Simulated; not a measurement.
# Lattice dynamics of ZnS (Wurtzite-2H, P6_3mc), part 2 of 2

Task: relax ZnS (Wurtzite-2H, P6_3mc), then find its harmonic phonons.

DFT PBE, scalar-relativistic, plane waves, PAW; PAW set soft_1.

So far. Step 3 (Relaxing to small forces for the phonons): The largest force component left is 0.37 meV/Å and the pressure is -0.001 GPa, within the tolerances set. The cell now holds 20.19 Å³/atom. The relaxed cell has a = 3.845, c = 6.306 Å (conventional setting).

The database entry behind the starting cell has ideal inner coordinates that were not refined, so it need not match the best structure at ambient conditions.

### Step 4. Modes at Γ

The zone centre is the only wavevector solved here; it holds the modes that light can see, as far as symmetry allows. The response to a homogeneous field gives the Born charges and the dielectric tensor.

File input.yaml:

```yaml
crystal:
  lattice:
    - [3.8452035411, 0.0, 0.0]
    - [-1.9226017706, 3.3300439493, 0.0]
    - [0.0, 0.0, 6.3055068481]
  atoms:
    - { symbol: Zn, position: [0.3333333333, 0.6666666667, 0.0002342773] }
    - { symbol: Zn, position: [0.6666666667, 0.3333333333, 0.5002342773] }
    - { symbol: S, position: [0.3333333333, 0.6666666667, 0.3747657227] }
    - { symbol: S, position: [0.6666666667, 0.3333333333, 0.8747657227] }
kpoints:
  mp_grid: { grid: [9, 9, 4] }
hamiltonian:
  xc: pbe
  pseudopotentials: { kind: paw, paw: { folder: soft_1 } }
scf:
  occupations: { method: fixed }
output:
  eigenvalues: true
phonons:
  method: dfpt
  dielectric: true
  rigid_motions: translations
```

The run is started by

```sh
dft run input.yaml --threads 4 --pin off --max-ram 15360MiB --backend cpu --events-out ev --progress --plain --runs-dir out
```

Numbers of over 12 decimals in the logs are rounded to 6 here.

Output:

```text
[...]
Crystal: 4 atoms, lattice volume = 80.740 Å³
Basis set: ecut = 420 eV, 1581 PW (Γ), exchange–correlation on 54×54×96 points (8 copies of the dense FFT grid, shifted against one another)
Bands: 22, of which v1, the nominal top of the filled ones, is band 18 counted from 1 (17 counted from 0)
Symmetry: 12 space group operations
k-points: 95 of 324 (irreducible under 2 space group operations, time reversal used)
[...]
SCF iter   1: F=—  HF=-8445.650746 eV  |F-HF|=—  |Δ(HF+E_count)|=         —  Δρ=4.12e-2  dr2=8.27e-1  ethr=3.10e-3  ⟨swp⟩=5.1  Hψ=10393  notcnv=0  defer=183
[...]
SCF iter  11: F=-8445.460730 eV  HF=-8445.460730 eV  |F-HF|=3.27e-11  |Δ(HF+E_count)|=  2.62e-10  Δρ=1.95e-7  dr2=2.29e-11  ethr=1.00e-12  ⟨swp⟩=10.8  Hψ=16159  notcnv=0
SCF 1 converged in 11 iterations: F = -8445.460730 eV  dr2 = 2.29e-11
[...]
NSCF: frozen V_eff on 4 k-points
DFPT response loops at Γ: preconditioner auto → Resta (q_TF=auto, 2.385 Å⁻¹)  ε∞=5.4 (no band partly filled); β = 1.00, the filter's whole step (`scf.mixing.beta` (0.50) is not read by the response loops at its default; to damp them type it under 1.00, their step now; it binds the ground state too); Broyden in place of MSR1
── the response to a field inside a basis, on 12×12×6 k-points: an SCF that follows is theirs, and a resumed run solves both again ──
Bands: 19, of which v1, the nominal top of the filled ones, is band 18 counted from 1 (17 counted from 0)
k-points: 126 of 864 (irreducible under 4 space group operations, time reversal used)
[...]
Eigensolver: Dense (126 Hₖ)
SCF iter   1: F=—  HF=-8445.457697 eV  |F-HF|=—  |Δ(HF+E_count)|=         —  Δρ=1.48e-4  dr2=5.17e-6  ethr=1.00e-1
[...]
SCF iter   4: F=-8445.457699 eV  HF=-8445.457699 eV  |F-HF|=6.00e-8  |Δ(HF+E_count)|=   9.49e-7  Δρ=9.36e-6  dr2=1.66e-8  ethr=2.25e-10
SCF 1 converged in 4 iterations: F = -8445.457699 eV  dr2 = 1.66e-8
[...]
WARN: field response: ε∞ stands inside a basis, on 12×12×6 points; the force constants stand on the 9×9×4 k-mesh, whose period is 10.33 times the interband length at k = (0.0000, 0.0000, 0.0000), direct gap 2.075 eV, under 14: take them and everything formed from them as unconverged, and compare with a denser kpoints.mp_grid
SCF converged after 11 iterations
Free energy (F): -8445.460730 eV
[...]
Internal energy: -8445.460730 eV  (E = F + TS)
E sigma→0 (E₀):  -8445.460730 eV
Fermi energy:    5.494555 eV
[...]
--- Band table (eV; the first three rows and the last of 95) ---
  k-point 0: bands = [... 14 lower, 4.6386, 5.4201, 5.4946, 5.4946, 7.5693, 8.5400, 11.7989, 11.7989]
  k-point 1: bands = [... 14 lower, 4.7549, 4.7549, 5.3589, 5.3589, 8.4661, 8.6873, 11.7396, 11.8938]
  k-point 2: bands = [... 14 lower, 5.0473, 5.0473, 5.0473, 5.0473, 8.9632, 8.9632, 12.2297, 12.2297]
  k-point 94: bands = [... 14 lower, 3.3515, 3.3515, 4.0389, 4.0389, 9.9571, 9.9571, 11.6399, 11.6399]
--- Phonons (Γ-DFPT): 4 representative perturbations + reference, on 95 of 324 k-points (Σ response iterations 14) ---
  k mesh reduced under 2 symmetry operations, with k and −k counted as one. Each operation leaves every solved perturbation unchanged. A smaller set is not considered because the run solves the response to a homogeneous field
  ASR residual: 1.392e-4 → 0.000e0 eV/Å²; symmetrization residual: 5.497e-6 eV/Å²
  ASR residual per site (eV/Å²): 1.39e-4 1.39e-4 9.11e-5 9.11e-5
  Γ frequencies (cm⁻¹): 0.00 0.00 0.00 70.24 70.24 187.64 257.04 262.83 262.83 268.14 268.14 321.34
  ε∞ (high-frequency dielectric tensor):
        5.819443     0.000000    -0.000000
       -0.000000     5.819443    -0.000000
       -0.000000     0.000000     5.931619
  ε⁰ (static dielectric tensor: ions relaxed, cell fixed):
        8.975241    -0.000000    -0.000000
       -0.000000     8.975241    -0.000000
       -0.000000    -0.000000     9.582383
  ε⁰ − ε∞ (ionic part):
        3.155798    -0.000000    -0.000000
       -0.000000     3.155798    -0.000000
       -0.000000    -0.000000     3.650763
  softest optical mode at Γ: 70.24 cm⁻¹; the repairs (sum rule, projections) moved no ω² at Γ by more than (1.15 cm⁻¹)²
  Born effective charges Z* (e; rows j = field, columns β = displacement):
    site 0:
         1.96151   -0.00000    0.00000
        -0.00000    1.96151   -0.00000
         0.00000   -0.00000    2.06322
    site 1:
         1.96151   -0.00000   -0.00000
        -0.00000    1.96151    0.00000
        -0.00000    0.00000    2.06322
    site 2:
        -1.96151    0.00000    0.00000
         0.00000   -1.96151    0.00000
         0.00000   -0.00000   -2.06322
    site 3:
        -1.96151   -0.00000   -0.00000
         0.00000   -1.96151    0.00000
        -0.00000    0.00000   -2.06322
  Z* charge neutrality: 1.787e-3 e pre-enforcement
  solved inside a basis spanned on kpoints, on 12×12×6 k-points, its susceptibility summed on 14×14×8: ε∞ is read to err by 2.0e-2, Z* by 1.4e-2 e (field_mesh: kpoints solves on kpoints); Z* is corrected for what the basis lacks
  optical modes at Γ without the LO–TO term, one row a degenerate level:
      ω (cm⁻¹)  modes    IR ((D/Å)²/amu)
         70.24      2             0.0000
        187.64      1             0.0000
        257.04      1             9.1308
        262.83      2            16.5056
        268.14      2             0.0000
        321.34      1             0.0000
  optical modes at Γ + LO–TO along q̂ = [1.0000, 0.0000, 0.0000]:
      ω (cm⁻¹)  modes    IR ((D/Å)²/amu)
         70.24      2             0.0000
        187.64      1             0.0000
        257.04      1             9.1308
        262.83      1             8.2528
        268.14      2             0.0000
        321.34      1             0.0000
        326.41      1             8.2528
  optical modes at Γ + LO–TO along q̂ = [0.0000, 1.0000, 0.0000]:
      ω (cm⁻¹)  modes    IR ((D/Å)²/amu)
         70.24      2             0.0000
        187.64      1             0.0000
        257.04      1             9.1308
        262.83      1             8.2528
        268.14      2             0.0000
        321.34      1             0.0000
        326.41      1             8.2528
  optical modes at Γ + LO–TO along q̂ = [0.0000, 0.0000, 1.0000]:
      ω (cm⁻¹)  modes    IR ((D/Å)²/amu)
         70.24      2             0.0000
        187.64      1             0.0000
        262.83      2            16.5056
        268.14      2             0.0000
        321.34      1             0.0000
        326.70      1             9.1308
```

It took 75 s on 4 threads of Arm Neoverse V1, shared host; peak memory 1.1 GiB.

This step gave:

| Quantity | Value |
| --- | --- |
| sum-rule residual before enforcement | 1.39e-4 eV/Å² |
| miss of the charge sum rule | 0.001787 e |
| estimated error of the dielectric tensor | 0.02009 |
| estimated error of the Born charges | 0.01360 e |
| point group | 6mm |
| highest optical mode at the zone centre (no LO-TO term) | 321.3 cm⁻¹ |
| lowest optical zone-centre mode | 70.24 cm⁻¹ |
| mean high-frequency dielectric constant | 5.857 |
| largest Born charge (third of the trace) | 1.995 e |
| mean static dielectric constant | 9.178 |
| top of the zone-centre spectrum with the field | 326.7 cm⁻¹ |

Without the LO-TO term. Patterns of degenerate modes are one choice out of their space. The modes at Γ (shares of kinetic energy by element, %):

```
mode  frequency (cm⁻¹)  symmetry  Zn %  S %
   1               0.0  acoustic    67   33
   2               0.0  acoustic    67   33
   3               0.0  acoustic    67   33
   4              70.2        E2    76   24
   5              70.2        E2    76   24
   6             187.6        B1    97    3
   7             257.0        A1    33   67
   8             262.8        E1    33   67
   9             262.8        E1    33   67
  10             268.1        E2    24   76
  11             268.1        E2    24   76
  12             321.3        B1     3   97
```

Displacements in mode 5 (70.2 cm⁻¹), the largest set to 1:
```
Zn1  0.00  1.00  0.00
Zn2  0.00 -1.00  0.00
S3   0.00 -0.81  0.00
S4   0.00  0.81  0.00
```

Displacements in mode 7 (257.0 cm⁻¹), the largest set to 1:
```
Zn1  0.00  0.00 -0.49
Zn2  0.00  0.00 -0.49
S3   0.00  0.00  1.00
S4   0.00  0.00  1.00
```

Optical modes at the zone centre, without and with the macroscopic field of the longitudinal modes; each column is sorted by frequency, so a row need not hold one and the same mode. Modes with and without the field, by row:

```
rank among optical modes  no field (cm⁻¹)  q along (1, 0, 0) (cm⁻¹)  q along (0, 0, 1) (cm⁻¹)
                       1             70.2                      70.2                      70.2
                       2             70.2                      70.2                      70.2
                       3            187.6                     187.6                     187.6
                       4              257                       257                     262.8
                       5            262.8                     262.8                     262.8
                       6            262.8                     268.1                     268.1
                       7            268.1                     268.1                     268.1
                       8            268.1                     321.3                     321.3
                       9            321.3                     326.4                     326.7
```

Born charge (rows field, columns displacement) (e), principal values of the symmetric part by kind of site:

```
atom  atoms with these values    low  middle   high   mean
 Zn1                        2   1.96    1.96   2.06   2.00
  S3                        2  -2.06   -1.96  -1.96  -2.00
```

In full for S3:

```
-1.96  0.00  0.00
 0.00 -1.96  0.00
 0.00  0.00 -2.06
```

High-frequency dielectric tensor:

```
5.82 0.00 0.00
0.00 5.82 0.00
0.00 0.00 5.93
```

Static dielectric tensor (ions relaxed, fixed cell):

```
8.98 0.00 0.00
0.00 8.98 0.00
0.00 0.00 9.58
```

Transverse modes. Infrared lines, with heights relative to the strongest:

```
position (cm⁻¹)  label  relative intensity
             70     E2                 0.0
            188     B1                 0.0
            257     A1                  55
            263     E1                 100
            268     E2                 0.0
            321     B1                 0.0
```

Before it was imposed, the acoustic sum rule was missed by 1.4e-4 eV/Å² and the charge sum rule by 0.0018 e. Small misses are needed for a sound result but don't prove that mesh and cutoff are converged. The lowest optical mode is real, 70.2 cm⁻¹.

The log warns of the k mesh: “the force constants stand on the 9×9×4 k-mesh, whose period is 10.33 times the interband length at k = (0.0000, 0.0000, 0.0000), direct gap 2.075 eV, under 14: take them and everything formed from them as unconverged”.

### Step 5. Outcome

| Quantity | Value |
| --- | --- |
| space group after relaxation (within 0.01 Å) | P6_3mc |
| volume per atom | 20.2 Å³ |
| gap on the k-mesh | 2.07 eV |
| highest optical mode at the zone centre (no LO-TO term) | 321 cm⁻¹ |
| top of the zone-centre spectrum with the field | 327 cm⁻¹ |
| lowest optical zone-centre mode | 70.2 cm⁻¹ |
| mean high-frequency dielectric constant | 5.86 |
| mean static dielectric constant | 9.18 |
| largest Born charge (third of the trace) | 2.00 e |
| imaginary modes at Γ (the only wavevector solved) | none |

In words: The structure is stable against zone-centre distortions, since no mode there is imaginary; other wavevectors were not solved, so zone-boundary instabilities are untested. Without the field, the optical modes at Γ span 70 to 321 cm⁻¹. No dispersion was computed. The highest mode in this list at Γ, 321.3 cm⁻¹, is mostly motion of S (97 % of the kinetic energy). With the macroscopic field of the longitudinal modes the top of the zone-centre spectrum lies at 327 cm⁻¹, against 321 cm⁻¹ without it. Lattice motion raises the mean dielectric constant from 5.857 to 9.178. The strongest infrared line is at 263 cm⁻¹. With the field response the log warns that the k mesh is coarse for the force constants too, so the frequencies may not be converged. These are harmonic frequencies at zero temperature: anharmonic shifts, linewidths and thermal expansion are left out.

[Logs are printed without paths, hosts, clocks, repeated set-up lines and the standing remarks that a program may print on its own settings, such as how far it seeks lower states.]

[Hosts, paths, dates, database ids (printed as entryN), source tags and the programs' standing remarks are cut or masked in the printed files.]
